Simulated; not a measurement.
Entries from a set of simulations; values are calculated unless marked as measured.

```
Re (P6_3/mmc): coupling and resistivity against added charge
1.0
     2.77297    0.00000    0.00000
    -1.38649    2.40147    0.00000
     0.00000    0.00000    4.48912
Re
2
Direct
  0.33333 0.66667 0.25000
  0.66667 0.33333 0.75000
# method: DFT PBE, scalar-relativistic, plane waves, PAW; PAW set soft_1
# program: unnamed code
# settings of one run: cutoff 420 eV, 12×12×6 k-mesh, Methfessel-Paxton occupations, smearing width 0.2 eV, 18×18×12 scattering mesh, 3×3×2 q-mesh, PAW set soft 1
# cost: 12 runs, 21 min in all on 8 threads of Arm Neoverse V1, shared host (the runs of this entry)
# notes: No spin–orbit coupling, which matters for Re. The cell is held at the neutral lattice, and the background stands in for dopants, which would also scatter. By the run’s own test, which takes the component that moves most, the resistivity at 300 K moves by 8 % between its two finest scattering meshes, so it is not converged. In the run quoted no mode is imaginary at the wavevectors of the 3×3×2 mesh; wavevectors off that mesh are interpolated. Only scattering by harmonic phonons counts; impurities, grain boundaries and thermal expansion are left out.
# run: PBE, q 3×3×2, k 12×12×6, scattering 18×18×12
# coupling constant λ: 0.718
# log mean phonon energy ħω_log: 14.5 meV
# states at the Fermi level: 0.755 states/eV/spin/cell
# resistivity at 300 K: 15.7, 15.7, 11.6 μΩ cm (xx, yy, zz)
# Drude plasma energy: 6.97, 6.97, 8.50 eV (xx, yy, zz)
# resistivity times mean free path: 6.92, 6.92, 4.72 × 10⁻¹⁶ Ω m² (xx, yy, zz)
# Hall coefficient at 300 K: 19, 19, 24 (field along x, y, z) × 10⁻¹¹ m³/C
# change between its two finest scattering meshes: λ 9 %, resistivity at 300 K 8 %
# time of that run: 2.3 min
# -0.2 electrons a cell: N(E_F), λ, ρ(300 K): 0.910 states/eV a spin, 0.904, 18.4 μΩ cm
# -0.15 electrons a cell: N(E_F), λ, ρ(300 K): 0.845 states/eV a spin, 0.826, 17 μΩ cm
# -0.1 electrons a cell: N(E_F), λ, ρ(300 K): 0.810 states/eV a spin, 0.778, 15.8 μΩ cm
# -0.05 electrons a cell: N(E_F), λ, ρ(300 K): 0.767 states/eV a spin, 0.735, 14.9 μΩ cm
# +0 electrons a cell: N(E_F), λ, ρ(300 K): 0.755 states/eV a spin, 0.718, 14.3 μΩ cm
# +0.05 electrons a cell: N(E_F), λ, ρ(300 K): 0.744 states/eV a spin, 0.708, 14.1 μΩ cm
# +0.1 electrons a cell: N(E_F), λ, ρ(300 K): 0.748 states/eV a spin, 0.720, 14.0 μΩ cm
# +0.15 electrons a cell: N(E_F), λ, ρ(300 K): 0.749 states/eV a spin, 0.728, 14.1 μΩ cm
# +0.2 electrons a cell: N(E_F), λ, ρ(300 K): 0.752 states/eV a spin, 0.731, 14.2 μΩ cm
```

[Logs are printed without paths, hosts, clocks, repeated set-up lines and the standing remarks that a program may print on its own settings, such as how far it seeks lower states.]

[Hosts, paths, dates, database ids (printed as entryN), source tags and the programs' standing remarks are cut or masked in the printed files.]
